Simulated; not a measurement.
# CdSe (F-43m): Se_Cd, q = −2

One charge state (−2) of a antisite in CdSe (F-43m), run in a cell of 54 host atoms with 1 Cd taken out and 1 Se put in.

Calculated with an electronic-structure code; plane-wave PAW DFT, r2SCAN; relaxation and single points of a defect supercell at fixed charge in a uniform background.

### Step 1. Starting point

The cell holds 54 atoms: 26 Cd and 28 Se. Cell: a = 13.013 Å, b = 13.013 Å, c = 13.013 Å, α = 60.0°, β = 60.0°, γ = 60.0°. It derives from CdSe (space group F-43m). Nearest the centre at fractional (0.333, 0.667, 0.667): Se35 at 0.00 Å, Se30 at 2.66 Å, Se36 at 2.66 Å, Se18 at 2.66 Å, Se34 at 2.66 Å, Cd25 at 4.34 Å, Cd53 at 4.34 Å, Cd21 at 4.34 Å. The cell carries charge −2.

Structure file:

```xyz
54
Lattice="0.0000 9.2014 9.2014 9.2014 0.0000 9.2014 9.2014 9.2014 0.0000" Properties=species:S:1:pos:R:3 pbc="T T T"
Cd    0.0000    0.0000    0.0000
Se    1.5336    1.5336    1.5336
Cd    3.0671    3.0671    0.0000
Se    4.6007    4.6007    1.5336
Cd    6.1343    6.1343    0.0000
Se    7.6678    7.6678    1.5336
Cd    3.0671    0.0000    3.0671
Se    4.6007    1.5336    4.6007
Cd    6.1343    3.0671    3.0671
Se    7.6678    4.6007    4.6007
Cd    9.2014    6.1343    3.0671
Se   10.7350    7.6678    4.6007
Cd    6.1343    0.0000    6.1343
Se    7.6678    1.5336    7.6678
Cd    9.2014    3.0671    6.1343
Se   10.7350    4.6007    7.6678
Cd   12.2685    6.1343    6.1343
Se   13.8021    7.6678    7.6678
Cd    0.0000    3.0671    3.0671
Se    1.5336    4.6007    4.6007
Cd    3.0671    6.1343    3.0671
Se    4.6007    7.6678    4.6007
Cd    6.1343    9.2014    3.0671
Se    7.6678   10.7350    4.6007
Cd    3.0671    3.0671    6.1343
Se    4.6007    4.6007    7.6678
Cd    6.1343    6.1343    6.1343
Se    7.6678    7.6678    7.6678
Cd    9.2014    9.2014    6.1343
Se   10.7350   10.7350    7.6678
Cd    6.1343    3.0671    9.2014
Se    7.6678    4.6007   10.7350
Cd    9.2014    6.1343    9.2014
Se   10.7350    7.6678   10.7350
Se   12.2685    9.2014    9.2014
Se   13.8021   10.7350   10.7350
Cd    0.0000    6.1343    6.1343
Se    1.5336    7.6678    7.6678
Cd    3.0671    9.2014    6.1343
Se    4.6007   10.7350    7.6678
Cd    6.1343   12.2685    6.1343
Se    7.6678   13.8021    7.6678
Cd    3.0671    6.1343    9.2014
Se    4.6007    7.6678   10.7350
Cd    6.1343    9.2014    9.2014
Se    7.6678   10.7350   10.7350
Cd    9.2014   12.2685    9.2014
Se   10.7350   13.8021   10.7350
Cd    6.1343    6.1343   12.2685
Se    7.6678    7.6678   13.8021
Cd    9.2014    9.2014   12.2685
Se   10.7350   10.7350   13.8021
Cd   12.2685   12.2685   12.2685
Se   13.8021   13.8021   13.8021
```

The host's dielectric constants go in as inputs: 8.43 for the electrons alone, 12.20 with the ions, computed on the host (DFPT, PBEsol, on the r2SCAN cell), and a cell off the functional's own equilibrium shifts the ionic part.

The cell's shortest repeat is 13.0 Å.

### Step 2. Relaxation, r2SCAN

Random displacements of about 0.05 Å break the site symmetry at the start, so that the relaxation can reach a distorted minimum if there is one. Forces are taken at one point at (¼, ¼, ¼). The cell holds 2 electrons more than the neutral one, with a uniform background that keeps it neutral on the whole.

A first try with fixed occupations did not converge (60 cycles in all, 5 s). This run has a Fermi–Dirac width of 0.01 eV.

File qm2.relax_smeared/input.yaml:

```yaml
crystal:
  lattice:
    - [0.0, 3.06713685, 3.06713685]
    - [3.06713685, 0.0, 3.06713685]
    - [3.06713685, 3.06713685, 0.0]
  atoms:
    - { symbol: Cd, position: [0.0, 0.0, 0.0] }
    - { symbol: Se, position: [0.25, 0.25, 0.25] }
  supercell: [3, 3, 3]
  defects: [{ substitution: { at: 34, symbol: Se } }]
total_charge: -2
basis:
  ecutwfc: 500
  xc_grid: 2
hamiltonian:
  xc: r2scan
  pseudopotentials: { kind: paw, paw: { folder: soft_1 } }
kpoints:
  mp_grid: { grid: [1, 1, 1], shift: [0.25, 0.25, 0.25] }
scf:
  occupations: { method: fermi_dirac, width: 0.01 }
  max_iter: 60
output:
  forces: true
  charged_corrections: { epsilon: 8.43, static_epsilon: 12.2 }
relax:
  f_tol: 0.02
  max_steps: 80
  random_displacement: { amplitude: 0.05, seed: 2543 }
checkpoint:
  write: "../qm2.relax_smeared.run"
  compress: false
  write_wavefunctions: true
  write_every: 100000
```

On the command line:

```
$ dft run input.yaml --threads 32 --pin off --max-ram 56524MiB --backend cuda --events-out ev --progress --plain --runs-dir out --max-vram 78GiB
```

The program printed:

```text
[... repeated set-up lines and file paths are left out, and long positions are rounded to six places ...]
Engine: dft, aarch64-unknown-linux-gnu
[...]
Pseudopotential: Cd, paw, valence charge 20, recommended cutoff 500 eV (meta_gga), soft_1/Cd.paw
Pseudopotential: Se, paw, valence charge 16, recommended cutoff 500 eV (meta_gga), soft_1/Se.paw
Functional definition: r2SCAN
[...]
Crystal: 54 atoms, lattice volume = 1558.092 Å³
Basis set: ecut = 500 eV, 39597 PW (Γ), exchange–correlation on 192×192×192 points (8 copies of the dense FFT grid, shifted against one another)
Bands: 582, of which v1, the nominal top of the filled ones, is band 485 counted from 1 (484 counted from 0)
[...]
k-points: 1
[...]
Functional: x = r2scan, c = r2scan; τ floored in thin density (d = 2e-4 eV/Å³)
[...]
relax step   1: F+E_penalty+E_count = -368379.89709756 eV  Δ(F+E_penalty+E_count) = +0.000e0 eV  max|allowed force component| = 1.546e0 eV/Å  Δτ_max = 0.0000 Å  (25 SCF iters, dr2 threshold 1.00e-5 eV [...]
[... the SCF cycles and remarks between the steps are left out from here to the last step ...]
relax step   8: F+E_penalty+E_count = -368382.93845831 eV  Δ(F+E_penalty+E_count) = -2.265e-1 eV  max|allowed force component| = 4.451e-1 eV/Å  Δτ_max = 0.1962 Å  (6 SCF iters, dr2 threshold 1.00e-4 e [...]
relax step  11: F+E_penalty+E_count = -368383.42743223 eV  Δ(F+E_penalty+E_count) = -1.078e-1 eV  max|allowed force component| = 2.098e-1 eV/Å  Δτ_max = 0.2000 Å  (8 SCF iters, dr2 threshold 6.28e-6 e [...]
[...]
SCF 16 converged in 9 iterations: F = -368383.515705 eV  dr2 = 7.01e-9
[...]
relax step  17: F+E_penalty+E_count = -368383.52520609 eV  Δ(F+E_penalty+E_count) = -1.072e-3 eV  max|allowed force component| = 1.396e-2 eV/Å  Δτ_max = 0.0110 Å  (9 SCF iters, accepted)
[...]
--- Relaxed structure (17 steps of the walk, 16 accepted, 0 SCFs on fresh bases) ---
[...]
```

The job ended after 25 s (1 × NVIDIA GB200 with 32 threads of Arm Neoverse V2, shared host; peak memory 2.7 GiB).

The steps of the relaxation:

| step | energy less that of the first step (eV) | largest force component (eV/Å) |
| --- | --- | --- |
| 1 | 0.0000 | 1.5457 |
| 2 | -1.2729 | 2.0528 |
| 3 | -1.7891 | 1.3043 |
| 4 | -2.1001 | 0.8595 |
| 5 | -2.3450 | 0.7517 |
| 6 | -2.5790 | 0.7390 |
| 7 | -2.8149 | 0.6637 |
| 8 | -3.0414 | 0.4451 |
| 9 | -3.2581 | 0.2466 |
| 10 | -3.4225 | 0.1431 |
| 11 | -3.5303 | 0.2098 |
| 12 | -3.5941 | 0.1384 |
| 13 | -3.6169 | 0.1306 |
| 14 | -3.6239 | 0.0637 |
| 15 | -3.6270 | 0.0384 |
| 16 | -3.6186 | 0.0645 |
| 17 | -3.6281 | 0.0140 |

Relaxation step 16 was tried and not accepted.

The atoms that moved most (Å, from the sites as typed, ahead of the random displacement, the mean shift of all atoms taken out):

| atom | dx | dy | dz | length |
| --- | --- | --- | --- | --- |
| Se35 | -1.541 | -0.646 | 0.652 | 1.793 |
| Se34 | -0.285 | -0.918 | 0.900 | 1.317 |
| Cd21 | 0.455 | -0.177 | 0.196 | 0.526 |
| Se36 | -0.131 | -0.157 | -0.199 | 0.285 |
| Cd51 | 0.121 | 0.096 | -0.212 | 0.263 |
| Cd25 | -0.053 | -0.170 | 0.188 | 0.259 |
| Cd33 | 0.110 | 0.200 | -0.085 | 0.244 |
| Cd23 | 0.010 | 0.164 | -0.159 | 0.229 |

The largest force component ends at 0.0140 eV/Å, within the tolerance of 0.02 eV/Å. The energy fell by 3.63 eV, counted from the randomly displaced start.

Neighbours of Se35 at the end:

| atom | distance (Å) |
| --- | --- |
| Se34 | 2.552 |
| Cd51 | 2.717 |
| Cd33 | 2.736 |
| Se30 | 2.888 |
| Se36 | 3.636 |
| Se18 | 3.711 |
| Se28 | 3.945 |
| Se46 | 3.945 |

Among the bonds that opened: Se18–Se35 2.66 to 3.71 Å; Se36–Se35 2.66 to 3.64 Å.

### Step 3. Single point

Defect states can disperse in a cell of this size, so the energy is taken again at a 2×2×2 shifted mesh, on the relaxed structure. This run also reports how far each state near the gap is spread.

The sampling is now a 2×2×2 shifted mesh.

File qm2.point/input.yaml:

```yaml
crystal:
  checkpoint: "../qm2.relax_smeared.run"
  host: checkpoint
total_charge: -2
basis:
  ecutwfc: 500
  xc_grid: 2
hamiltonian:
  xc: r2scan
  pseudopotentials: { kind: paw, paw: { folder: soft_1 } }
kpoints:
  mp_grid: { grid: [2, 2, 2], shift: [0.5, 0.5, 0.5] }
scf:
  occupations: { method: fermi_dirac, width: 0.01 }
  max_iter: 60
output:
  forces: true
  eigenvalues: true
  charged_corrections:
    epsilon: 8.43
    static_epsilon: 12.2
    defect_position: [0.333333, 0.666667, 0.666667]
  eigenstates: { localisation: true }
  populations: true
  band_densities: [{ bands: [v1, v1] }, { bands: [c1, c1] }]
  write_density: true
  write_potential: true
  volumetric_format: npy
  elf: true
checkpoint:
  read: "../qm2.relax_smeared.run"
  write: "../qm2.point.run"
  compress: false
  write_wavefunctions: false
  write_every: 100000
```

The program printed:

```text
crystal.checkpoint: the structure is that of <dir>, a `relax` run, at its step 17: its result, under r2scan at a charge of -2 e; 54 atoms read, 0 with a starting moment; crystal.structure_sha256 for t [...]
[...]
Crystal: 54 atoms, lattice volume = 1558.092 Å³
Basis set: ecut = 500 eV, 39597 PW (Γ), exchange–correlation on 192×192×192 points (8 copies of the dense FFT grid, shifted against one another)
Bands: 582, of which v1, the nominal top of the filled ones, is band 485 counted from 1 (484 counted from 0)
[...]
SCF iter   2: F=—  HF=-368385.108701 eV  |F-HF|=—  |Δ(HF+E_count)|=   2.57e-3  Δρ=8.63e-4  dr2=1.47e-2  dr2_τ=2.23e-4  ethr=6.33e-6  ⟨swp⟩=2.8  Hψ=2960  notcnv=0
[...]
SCF iter   7: F=—  HF=-368385.118431 eV  |F-HF|=—  |Δ(HF+E_count)|=   6.33e-7  Δρ=2.88e-6  dr2=1.86e-7  dr2_τ=5.63e-9  ethr=1.93e-10  ⟨swp⟩=3.0  Hψ=3860  notcnv=0
SCF iter   8: F=-368385.118431 eV  HF=-368385.118431 eV  |F-HF|=5.82e-9  |Δ(HF+E_count)|=   4.03e-8  Δρ=1.06e-6  dr2=2.87e-8  dr2_τ=9.56e-10  ethr=1.03e-11  ⟨swp⟩=11.8  Hψ=21294  notcnv=0
SCF 1 converged in 8 iterations: F = -368385.118431 eV  dr2 = 2.87e-8
[...]
SCF converged after 8 iterations
[...]
--- Löwdin populations: 54 sites ---
[...]
spilling = 0.005087 (of n_electrons = 970.000000)
--- Band densities, each state counted as filled ---
[...]
```

Wall time 7.2 s (1 × NVIDIA GB200 with 32 threads); peak memory 3.7 GiB.

The column dr2 measures how far the density is from self-consistency, as an energy; F and HF (Harris–Foulkes) agree once it is small.

Under r2SCAN at a 2×2×2 shifted mesh the largest force component on this structure is 0.27 eV/Å, so it isn't at rest in these settings.

From eigenstates.tsv, first k-point; energies on the run's zero. The participation number counts the atoms that a state is spread over, of 54; bands count from 0.

| spin | band | energy (eV) | occupation | participation | largest share on | share |
| --- | --- | --- | --- | --- | --- | --- |
| both | 479 | 6.216 | 2.00 | 18.8 | Se36 | 0.17 |
| both | 480 | 6.295 | 2.00 | 22.2 | Se36 | 0.12 |
| both | 481 | 6.455 | 2.00 | 35.6 | Se36 | 0.06 |
| both | 482 | 6.596 | 2.00 | 17.5 | Se18 | 0.17 |
| both | 483 | 6.921 | 2.00 | 4.4 | Se35 | 0.38 |
| both | 484 | 7.093 | 2.00 | 4.8 | Se35 | 0.39 |
| both | 485 | 8.202 | 0.00 | 51.5 | Cd39 | 0.03 |
| both | 486 | 9.276 | 0.00 | 43.2 | Cd27 | 0.04 |
| both | 487 | 9.490 | 0.00 | 34.9 | Cd37 | 0.09 |
| both | 488 | 9.592 | 0.00 | 39.3 | Cd11 | 0.06 |
| both | 489 | 9.630 | 0.00 | 41.5 | Cd3 | 0.05 |

Under r2SCAN at the first k-point of a 2×2×2 shifted mesh, the highest filled state is spread over 5 of 54 atoms, and the lowest empty one, 1.11 eV above it, is spread over 51 of 54 atoms.

From the caveats of place-levels on the r2SCAN run of this state at a 2×2×2 shifted mesh, each cut to its opening words:

- charge −2: it parts from the run at its places by a charge that spreads by about 2.5 Å along one vector (1.8 Å or more is wide), by its potential at epsilon 8.43, taken [...]
- charge −2: its alignment with the host at atomic sites is doubtful: a part of the defect, Se at [0.4313, 0.8330, 0.3027], stands 3.90 Å off the defect's place or the [...]
- charge −2: its alignment with the host at atomic sites is doubtful: the mean over the far sites moves by +0.0936 eV from their farther parts to their nearer, more than [...]

### Step 4. Results

```yaml
charge: −2
total_moment: none, the run has no spin polarisation
energy_gained_in_the_first_finished_relaxation_of_this_state_as_set_up: 3.63 eV, from the randomly displaced start
largest_displacement_from_the_ideal_sites: 1.79 Å
neighbours_of_se35: Se 2.55, Cd 2.72, Cd 2.74, Se 2.89, Se 3.64, Se 3.71 Å
move_of_se35_off_its_site: 1.79 Å
highest_filled_state_at_the_first_k_point: spread over 5 of 54 atoms
lowest_empty_state_at_the_first_k_point: 1.11 eV above it, spread over 51 of 54 atoms
```

At charge −2 the cell relaxes by 3.63 eV from its start (a figure that depends in part on that start) in its first finished relaxation; after the last one (r2SCAN) atoms stand up to 1.79 Å from the ideal sites; at the first k-point the highest filled state is spread over 5 of 54 atoms and the lowest empty one lies 1.11 eV above it. place-levels (r2SCAN) holds charge −2 at 0 μB (lowest) and 2 μB (1.16 eV over the lowest), and puts (−1/−2) at 1.30 eV (no change of the lowest state) above the valence top, with a gap of 1.03 eV. The energy fell by 3.628 eV from the randomly displaced start; against the sites as typed, Se35 ends farthest off, by 1.79 Å, once the mean shift is taken out. Se35 ends 1.79 Å from where it was put, so the defect's name tells the start alone. Against a neutral run at the same places, place-levels reads the difference in charge as wide (2.54 Å where it is widest against the cell, wide from 1.84 Å); the carrier so read can be that of either run. Fixed occupations did not converge here, and a width of 0.01 eV did. Limits: r2SCAN makes the gap too small and tends to spread out bound carriers; spin–orbit coupling, which can matter with heavy atoms, is left out; force components of up to 0.27 eV/Å remain in a run at the final settings.

[Logs are printed without paths, hosts, clocks, repeated set-up lines and the standing remarks that a program may print on its own settings, such as how far it seeks lower states.]

[Hosts, paths, dates, database ids (printed as entryN), source tags and the programs' standing remarks are cut or masked in the printed files.]

[A defect's name tells the site on which it was built; relaxed atoms can leave that site.]

[For some hosts the program warned that the k-mesh of the response run may be too coarse for force constants and the static dielectric constant; such warnings are not shown here.]
